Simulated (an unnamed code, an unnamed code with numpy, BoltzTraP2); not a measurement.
# TePb: Seebeck coefficient, 900 K against p-type doping, fitted and tested on a withheld row

System: TePb, 1 Te and 1 Pb in the cell, space group Fm-3m. Cell as run: a = 4.569, b = 4.569, c = 4.569 Å, angles 60.0, 60.0, 60.0°, 2 atoms. From the study “Carriers in TePb”.

Method: DFT LDA, scalar-relativistic, plane waves, PAW (unnamed code). Settings shared by all rows: cutoff 420 eV, Gaussian occupations. At 300 K and 1e18 cm⁻³ the holes give a Lorenz number of 3.18e-8 V²/K², against 1.86e-8 for one parabolic band: non-parabolic or further bands raise it, and so does an edge that the interpolation resolves poorly, so the value is rough. Semilocal functionals usually give gaps that are too small, and light masses that are too light along with them. Spin–orbit coupling is left out, which can shift and split bands of the heavier elements. The cell is held at the given size, where this functional leaves a pressure of -1.7 GPa; gaps, masses and elastic constants belong to that cell.

Boltzmann transport in rigid bands with a constant relaxation time, without phonon drag. Mean of the diagonal.

The table, with one value held back:

```tsv
p-type doping (cm⁻³)	Seebeck coefficient, 900 K (μV/K)
1.000e17	62.3
1.000e18	239.6
3.000e18	463.3
1.000e19	534.5
3.000e19	465.8
1.000e20	?
3.000e20	286.3
1.000e21	202.3
```

**Question.** What Seebeck coefficient, 900 K should the row at p-type doping = 1.000e20 cm⁻³ hold? Fit a suitable law to the other rows.

**Law.** For a non-degenerate semiconductor the Seebeck coefficient moves by (k/e) ln 10 = 198 μV/K for each decade of carriers, a straight line in log10 n. Only rows with |S| over 200 μV/K (a picked bound, near the onset of degeneracy) and past any maximum of |S| are used. In symbols, S = c0 + c1 log10 n, with Seebeck coefficient, 900 K in μV/K.

**Fit.** Least squares on 3 rows: the means are 20.318 for log10 n and 318.133 for the value; the sums about the means are Sxx = 1.19769 and Sxy = -208.247. So c1 = Sxy/Sxx = -173.875 and c0 = 318.133 − c1 × 20.318 = 3850.92.

```tsv
p-type doping (cm⁻³)	log10 n	computed	fit	computed − fit
3.000e19	19.477	465.8	464.36	1.44
3.000e20	20.477	286.3	290.48	-4.18
1.000e21	21	202.3	199.55	2.75
```

The slope is -174 μV/K a decade, 88 % of the non-degenerate 198.

**Prediction.** At p-type doping = 1.000e20 cm⁻³, log10 n = 20, so the law predicts 373.42 μV/K. The computed value is 370.3 μV/K, 3.12 below the prediction (0.8 % of it). The row lies between fitted rows, so this is an interpolation.

Measured cost of this study's runs, whether or not they are used above (unnamed code, LDA, TePb, 2 atoms, cutoff 420 eV), all on 4 threads of Arm Neoverse V1, shared host:

| run | k-mesh | dense mesh | runs | wall time |
| --- | --- | --- | --- | --- |
| SCF | 6×6×6 | – | 1 | 0.65 s |
| SCF | 8×8×8 | – | 1 | 1 s |
| SCF, dense-mesh levels and bands, from a saved state | 8×8×8 | 18×18×18 | 1 | 4.2 s |
| SCF and states at listed k-points, from a saved state | 8×8×8 | – | 3 | 1.2 to 3.2 s each |

[Launcher and loader lines and one remark on files are left out of these logs.]

[Logs are printed without paths, hosts, clocks, repeated set-up lines and the standing remarks that a program may print on its own settings, such as how far it seeks lower states.]

[Hosts, paths, dates, database ids (printed as entryN), source tags and the programs' standing remarks are cut or masked in the printed files.]
